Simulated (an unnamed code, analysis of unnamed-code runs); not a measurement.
**CdP2 (Pna2_1), V_P hop (3.6 Å): attempt frequency at charge 0**

Aim: the prefactor of a hop in CdP2 (Pna2_1) (V_P hop (3.6 Å), charge 0) from the modes of the moving atom at the start and at the top of a path found beforehand. Model: a cell of 72 host atoms with 1 P taken out.

Calculated with the unnamed code; plane-wave PAW DFT, PBEsol; finite-difference force constants of the moving atom alone.

**1. The structure**

The cell holds 71 atoms: 24 Cd and 47 P. Cell: a = 11.234 Å, b = 11.234 Å, c = 15.470 Å, α = 90.0°, β = 90.0°, γ = 122.7°. It derives from CdP2 (space group Pna2_1). Nearest the centre at fractional (0.249, 0.250, 0.551): P37 at 1.12 Å, P42 at 1.58 Å, P62 at 2.61 Å, P39 at 2.82 Å, Cd32 at 2.99 Å, Cd30 at 3.29 Å, Cd27 at 3.40 Å, Cd31 at 3.44 Å.

The cell's shortest repeat is 10.8 Å.

**2. Vibrations of the moving atom at the start point**

Harmonic transition-state theory takes the prefactor from the modes at the minimum and at the top. Only the moving atom is displaced, by 0.02 Å, which takes six displaced runs and a reference; the host's atoms are held.

Contents of q0_M1.start.modes/input.yaml:

```yaml
crystal:
  lattice:
    - [9.85872905, 5.38505584, 0.0]
    - [-9.85872905, 5.38505584, 0.0]
    - [0.0, 0.0, 15.46973576]
  atoms:
    - { symbol: Cd, position: [0.37283131, 0.02844361, 0.08192538] }
    - { symbol: Cd, position: [0.87331039, 0.52665508, 0.08290078] }
    - { symbol: Cd, position: [0.12743537, 0.4736771, 0.24973965] }
    - { symbol: Cd, position: [0.62292495, 0.97199309, 0.25106974] }
    - { symbol: Cd, position: [0.47132114, 0.62588563, 0.08243177] }
    - { symbol: Cd, position: [0.97120749, 0.1257877, 0.08271216] }
    - { symbol: Cd, position: [0.02065127, 0.87574533, 0.24879761] }
    - { symbol: Cd, position: [0.5160107, 0.37057049, 0.25590835] }
    - { symbol: P, position: [0.36558505, 0.86445462, 0.19977018] }
    - { symbol: P, position: [0.86786192, 0.361902, 0.19978097] }
    - { symbol: P, position: [0.13192196, 0.64012464, 0.03247649] }
    - { symbol: P, position: [0.63137396, 0.13800758, 0.03254529] }
    - { symbol: P, position: [0.13669627, 0.13480242, 0.19933732] }
    - { symbol: P, position: [0.63415287, 0.6285536, 0.19911636] }
    - { symbol: P, position: [0.35955715, 0.36755125, 0.0323511] }
    - { symbol: P, position: [0.85939706, 0.86705152, 0.03223942] }
    - { symbol: P, position: [0.339191, 0.22047732, 0.13504592] }
    - { symbol: P, position: [0.83734296, 0.71860831, 0.1345731] }
    - { symbol: P, position: [0.16317246, 0.28203401, 0.30231812] }
    - { symbol: P, position: [0.65048803, 0.77381994, 0.3014245] }
    - { symbol: P, position: [0.27932494, 0.66185138, 0.13527078] }
    - { symbol: P, position: [0.77757269, 0.15815727, 0.1359718] }
    - { symbol: P, position: [0.2141927, 0.84162495, 0.30075051] }
    - { symbol: P, position: [0.71998376, 0.34456631, 0.30086313] }
    - { symbol: Cd, position: [0.37823726, 0.0263502, 0.4141324] }
    - { symbol: Cd, position: [0.87445867, 0.52777151, 0.41658409] }
    - { symbol: Cd, position: [0.13355042, 0.47101334, 0.58104856] }
    - { symbol: Cd, position: [0.62699042, 0.97449088, 0.58151189] }
    - { symbol: Cd, position: [0.46080512, 0.60212393, 0.41158983] }
    - { symbol: Cd, position: [0.97790269, 0.124823, 0.41838271] }
    - { symbol: Cd, position: [0.03291357, 0.89014752, 0.57688595] }
    - { symbol: Cd, position: [0.55265397, 0.40332231, 0.60448272] }
    - { symbol: P, position: [0.36762084, 0.86180625, 0.53350345] }
    - { symbol: P, position: [0.87360489, 0.36275979, 0.53201211] }
    - { symbol: P, position: [0.13157007, 0.64011266, 0.36569567] }
    - { symbol: P, position: [0.63560635, 0.14426408, 0.36683953] }
    - { symbol: P, position: [0.17479503, 0.14751419, 0.51720385] }
    - { symbol: P, position: [0.63827357, 0.63474264, 0.52969127] }
    - { symbol: P, position: [0.34666101, 0.33525178, 0.38002101] }
    - { symbol: P, position: [0.8542712, 0.86625439, 0.3651803] }
    - { symbol: P, position: [0.84189325, 0.72234733, 0.46678166] }
    - { symbol: P, position: [0.16203855, 0.26879689, 0.62376484] }
    - { symbol: P, position: [0.65846296, 0.7802669, 0.63368244] }
    - { symbol: P, position: [0.28270433, 0.66156455, 0.46587506] }
    - { symbol: P, position: [0.78302222, 0.16034833, 0.46777618] }
    - { symbol: P, position: [0.21587709, 0.83820621, 0.6335343] }
    - { symbol: P, position: [0.72636793, 0.33914181, 0.63484446] }
    - { symbol: Cd, position: [0.37117579, 0.02481507, 0.74770264] }
    - { symbol: Cd, position: [0.87728715, 0.52840605, 0.74957516] }
    - { symbol: Cd, position: [0.12670862, 0.47433407, 0.91661407] }
    - { symbol: Cd, position: [0.62711382, 0.97384064, 0.91564797] }
    - { symbol: Cd, position: [0.47322301, 0.62770049, 0.749511] }
    - { symbol: Cd, position: [0.9772969, 0.12975696, 0.74466592] }
    - { symbol: Cd, position: [0.02553278, 0.87494214, 0.91543888] }
    - { symbol: Cd, position: [0.52599801, 0.37419129, 0.91636936] }
    - { symbol: P, position: [0.3682983, 0.86261899, 0.86539376] }
    - { symbol: P, position: [0.86822274, 0.3617302, 0.86591236] }
    - { symbol: P, position: [0.13331838, 0.63576155, 0.69736443] }
    - { symbol: P, position: [0.63236086, 0.13680887, 0.69982116] }
    - { symbol: P, position: [0.13707618, 0.13248403, 0.86425405] }
    - { symbol: P, position: [0.63933684, 0.63209304, 0.86444012] }
    - { symbol: P, position: [0.35610627, 0.36704635, 0.70029681] }
    - { symbol: P, position: [0.86213697, 0.86983721, 0.69663143] }
    - { symbol: P, position: [0.34088626, 0.22025176, 0.80111582] }
    - { symbol: P, position: [0.84197614, 0.72216342, 0.79901663] }
    - { symbol: P, position: [0.15682916, 0.27858853, 0.9675317] }
    - { symbol: P, position: [0.65748973, 0.77847046, 0.96699813] }
    - { symbol: P, position: [0.27982426, 0.65952036, 0.80167863] }
    - { symbol: P, position: [0.78242294, 0.15949064, 0.80086841] }
    - { symbol: P, position: [0.21990818, 0.84232022, 0.96722018] }
    - { symbol: P, position: [0.71994838, 0.34068897, 0.96792015] }
  symmetry: { detect: false }
basis:
  ecutwfc: 420
  xc_grid: 2
hamiltonian:
  xc: pbesol
kpoints:
  mp_grid: { grid: [1, 1, 1], shift: [0.25, 0.25, 0.25] }
magnetization:
  spin_polarized: true
  initial_magnetization: 1
  spin_locking: { lock_magnetization: hard }
scf:
  occupations: { method: fixed }
  max_iter: 100
phonons:
  supercell: [1, 1, 1]
  displaced_sites: [41]
  amplitude: 0.02
```

Run with:

```
dft run input.yaml --threads 32 --pin off --max-ram 84787MiB --backend cuda --events-out ev --progress --plain --runs-dir out --max-vram 78GiB
```

Numbers of over 12 decimals in the logs are rounded to 6 here.

Log:

```text
Engine: dft, aarch64-unknown-linux-gnu
[...]
Pseudopotential: Cd, paw, valence charge 20, recommended cutoff 420 eV (normal), Cd.paw
Pseudopotential: P, paw, valence charge 5, recommended cutoff 420 eV (normal), P.paw
Functional definition: PBEsol
[...]
Crystal: 71 atoms, lattice volume = 1642.571 Å³
Basis set: ecut = 420 eV, 32099 PW (Γ), exchange–correlation on 160×160×216 points (8 copies of the dense FFT grid, shifted against one another)
Bands: 430, of which v1, the nominal top of the filled ones, is band 358 counted from 1 (357 counted from 0)
[...]
k-points: 1
[...]
Functional: x = pbesol(κ = 0.804, μ = 0.123457), c = pbesol(β = 0.046)
SCF 1 converged in 11 iterations: F = -231206.009758 eV  dr2 = 3.75e-8
[...]
SCF iter   1: F=—  HF=-231205.991432 eV  |F-HF|=—  |Δ(HF+E_count)|=         —  Δρ=8.14e-7 (↑8.14e-7 ↓8.05e-7)  dr2=5.95e-8  dr2_m=4.83e-11  M=1.000 μB ∫|m|=1.087 μB  β_m=0.30  ethr=1.37e-7  ⟨swp⟩=5.0  [...]
[...]
spin=Collinear: Resta preconditioning applied to the charge; magnetization (m = ρ↑ − ρ↓) channel mixes plain (no charge-response kernel on spin).
SCF iter   2: F=—  HF=-231206.009758 eV  |F-HF|=—  |Δ(HF+E_count)|=   1.83e-2  Δρ=4.24e-7 (↑4.24e-7 ↓4.23e-7)  dr2=2.43e-8  dr2_m=5.77e-12  M=1.000 μB ∫|m|=1.087 μB  β_m=0.37  ethr=8.32e-12  ⟨swp⟩=5.0 [...]
[...]
SCF iter   5: F=-231206.009758 eV  HF=-231206.009758 eV  |F-HF|=8.73e-11  |Δ(HF+E_count)|=   1.54e-9  Δρ=6.67e-8 (↑6.67e-8 ↓6.61e-8)  dr2=2.38e-10  dr2_m=1.17e-12  M=1.000 μB ∫|m|=1.087 μB  ethr=1.00e [...]
SCF 2 converged in 5 iterations: F = -231206.009758 eV  dr2 = 2.38e-10
[...]
SCF 8 converged in 6 iterations: F = -231206.007571 eV  dr2 = 4.75e-11
SCF converged after 5 iterations
[...]
--- Phonons: 6 displaced members + reference (amplitude 0.02 Å, Σ member SCF iterations 45) ---
  symmetry images taken by strict's conditions (phonons.symmetry_images: auto; settled by no image being taken that strict refuses)
  force constants formed among 1 of 71 sites (P 41); the other 70 at rest. The modes move the named sites alone.
  the frequencies, the zero-point energy and the sums are of the block with the acoustic sum rule laid on its rows. Row sums over every site: 3.6e-5 eV/Å² at the most
  transpose residual: 2.6e-3 eV/Å²
  largest component of a force at the reference: 5.7e-3 eV/Å on a named site, 1.1e-2 eV/Å on a site at rest
  frequencies among the named sites at Γ of the cell (cm⁻¹): 266.79 325.82 342.77
  unstable modes among the named sites: 0
  frequencies as built, with no sum rule (cm⁻¹): 266.79 325.82 342.77
  zero-point energy: 0.057986 eV/cell   skipped modes (ω ≤ 0): 0
  not written: the harmonic force-constant file, the file of eigenvectors (these modes' are written with the force constants), the density of states and the dispersion, which are of every site
[...]
```

Run time: 6.8 s. Hardware: 1 × NVIDIA GB200 with 32 threads of Arm Neoverse V2, shared host; peak memory 3.1 GiB.

Numbers from this step:

| Quantity | Value |
| --- | --- |
| free energy | -231206.0098 eV |
| total moment | 1 μB |
| integral of the absolute spin density | 1.093 μB |
| spin contamination | 0.002025 |
| frequencies of moving atom | 266.8, 325.8, 342.8 cm⁻¹ (negative: imaginary) |

The three modes are 267, 326 and 343 cm⁻¹: all real, a minimum for this atom with the others held.

**3. Vibrations of the moving atom at the top of the path**

The same at the top, where the mode along the path should be imaginary.

Contents of q0_M1.top.modes/input.yaml:

```yaml
crystal:
  lattice:
    - [9.85872905, 5.38505584, 0.0]
    - [-9.85872905, 5.38505584, 0.0]
    - [0.0, 0.0, 15.46973576]
  atoms:
    - { symbol: Cd, position: [0.37691518, 0.02940016, 0.0814537] }
    - { symbol: Cd, position: [0.87402806, 0.52592318, 0.07899322] }
[... 16 atom lines left out ...]
    - { symbol: P, position: [0.14468477, 0.27345912, 0.29950032] }
[... 7 atom lines left out ...]
    - { symbol: Cd, position: [0.11967689, 0.47097764, 0.58078636] }
[... 1 atom line left out ...]
    - { symbol: Cd, position: [0.471914, 0.61705597, 0.41582857] }
    - { symbol: Cd, position: [0.96225556, 0.11716115, 0.41378098] }
    - { symbol: Cd, position: [0.02454773, 0.87575596, 0.58342071] }
    - { symbol: Cd, position: [0.52155742, 0.38236283, 0.60625685] }
[... 4 atom lines left out ...]
    - { symbol: P, position: [0.09358518, 0.13448787, 0.54922917] }
    - { symbol: P, position: [0.637971, 0.63111482, 0.5351761] }
    - { symbol: P, position: [0.34028106, 0.35050141, 0.37082833] }
[... 2 atom lines left out ...]
    - { symbol: P, position: [0.30066762, 0.30039702, 0.50965326] }
[... 10 atom lines left out ...]
    - { symbol: Cd, position: [1.02952684, 0.16578517, 0.72100194] }
[... 8 atom lines left out ...]
    - { symbol: P, position: [0.33086726, 0.35514313, 0.70971839] }
[... 8 atom lines left out ...]
    - { symbol: P, position: [0.72572365, 0.33797964, 0.96475562] }
  symmetry: { detect: false }
basis:
  ecutwfc: 420
  xc_grid: 2
hamiltonian:
  xc: pbesol
kpoints:
  mp_grid: { grid: [1, 1, 1], shift: [0.25, 0.25, 0.25] }
magnetization:
  spin_polarized: true
  initial_magnetization: 1
  spin_locking: { lock_magnetization: hard }
scf:
  occupations: { method: fixed }
  max_iter: 100
phonons:
  supercell: [1, 1, 1]
  displaced_sites: [41]
  amplitude: 0.02
```

Log:

```text
[...]
Crystal: 71 atoms, lattice volume = 1642.571 Å³
Basis set: ecut = 420 eV, 32099 PW (Γ), exchange–correlation on 160×160×216 points (8 copies of the dense FFT grid, shifted against one another)
Bands: 430, of which v1, the nominal top of the filled ones, is band 358 counted from 1 (357 counted from 0)
[...]
k-points: 1
[...]
SCF 1 converged in 12 iterations: F = -231204.617286 eV  dr2 = 1.94e-8
[...]
SCF iter   1: F=—  HF=-231204.599889 eV  |F-HF|=—  |Δ(HF+E_count)|=         —  Δρ=7.28e-7 (↑7.22e-7 ↓7.28e-7)  dr2=4.83e-8  dr2_m=2.95e-11  M=1.000 μB ∫|m|=1.090 μB  β_m=0.30  ethr=1.65e-7  ⟨swp⟩=5.0  [...]
[...]
SCF iter   2: F=—  HF=-231204.617286 eV  |F-HF|=—  |Δ(HF+E_count)|=   1.74e-2  Δρ=2.57e-7 (↑2.54e-7 ↓2.57e-7)  dr2=9.04e-9  dr2_m=6.87e-12  M=1.000 μB ∫|m|=1.090 μB  β_m=0.31  ethr=6.75e-12  ⟨swp⟩=5.0 [...]
[...]
SCF iter   4: F=-231204.617286 eV  HF=-231204.617286 eV  |F-HF|=7.28e-10  |Δ(HF+E_count)|=   4.60e-9  Δρ=7.51e-8 (↑7.40e-8 ↓7.51e-8)  dr2=9.84e-10  dr2_m=2.07e-12  M=1.000 μB ∫|m|=1.090 μB  ethr=1.00e [...]
SCF 2 converged in 4 iterations: F = -231204.617286 eV  dr2 = 9.84e-10
[...]
SCF 7 converged in 10 iterations: F = -231204.615525 eV  dr2 = 2.32e-11
[...]
SCF 8 converged in 6 iterations: F = -231204.614690 eV  dr2 = 9.67e-11
SCF converged after 4 iterations
[...]
transpose residual: 2.7e-3 eV/Å²
[...]
frequencies among the named sites at Γ of the cell (cm⁻¹): -91.52 308.63 369.00
  unstable modes among the named sites: 1
  frequencies as built, with no sum rule (cm⁻¹): -91.52 308.63 369.00
  zero-point energy: 0.042007 eV/cell   skipped modes (ω ≤ 0): 1, of them read as no rigid motion or as one in doubt: 1 (1.000e0 modes/cell left out, lowest -91.52 cm⁻¹)
[...]
```

Run time: 7.7 s. Hardware: 1 × NVIDIA GB200 with 32 threads; peak memory 3.1 GiB; 32 s of CPU time.

This step gave:

```yaml
free_energy: -231204.6173 eV
total_moment: 1 μB
integral_of_the_absolute_spin_density: 1.096 μB
spin_contamination: 0.002638
frequencies_of_moving_atom: -91.52, 308.6, 369.0 cm⁻¹ (negative: imaginary)
```

The three modes are 92i, 309 and 369 cm⁻¹: one imaginary, a saddle of first order for this atom with the others held.

**4. Attempt frequency and hop rate**

Analysis of the runs above: harmonic transition-state theory from the moving atom's modes alone (Vineyard), PBEsol.

It gives:

```yaml
attempt_frequency: 7.843 THz
```

The hop rate by temperature:

```tsv
temperature (K)	hop rate (1/s)
200	6.4e-23
300	3.2e-11
400	2.2e-5
600	15.8
800	13253
1000	7.5e5
```

**5. Outcome**

```json
{"attempt frequency (attempt frequency and hop rate)": "7.84 THz"}
```

In words: The attempt frequency, the product of the three frequencies at the start over that of the two real ones at the top (Vineyard), is 7.8 THz. With the barrier of 1.39 eV it gives 1.6e+01 hops a second at 600 K along this one path; equivalent neighbouring sites multiply that. The host's atoms were held, though they move along the path too, so the prefactor is rough. What this leaves open: one k-point off the zone centre stands for the whole zone; PBEsol makes the gap too small and tends to spread out bound carriers; spin–orbit coupling, which can matter with heavy atoms, is left out.

[Logs are printed without paths, hosts, clocks, repeated set-up lines and the standing remarks that a program may print on its own settings, such as how far it seeks lower states.]

[Hosts, paths, dates, database ids (printed as entryN), source tags and the programs' standing remarks are cut or masked in the printed files.]
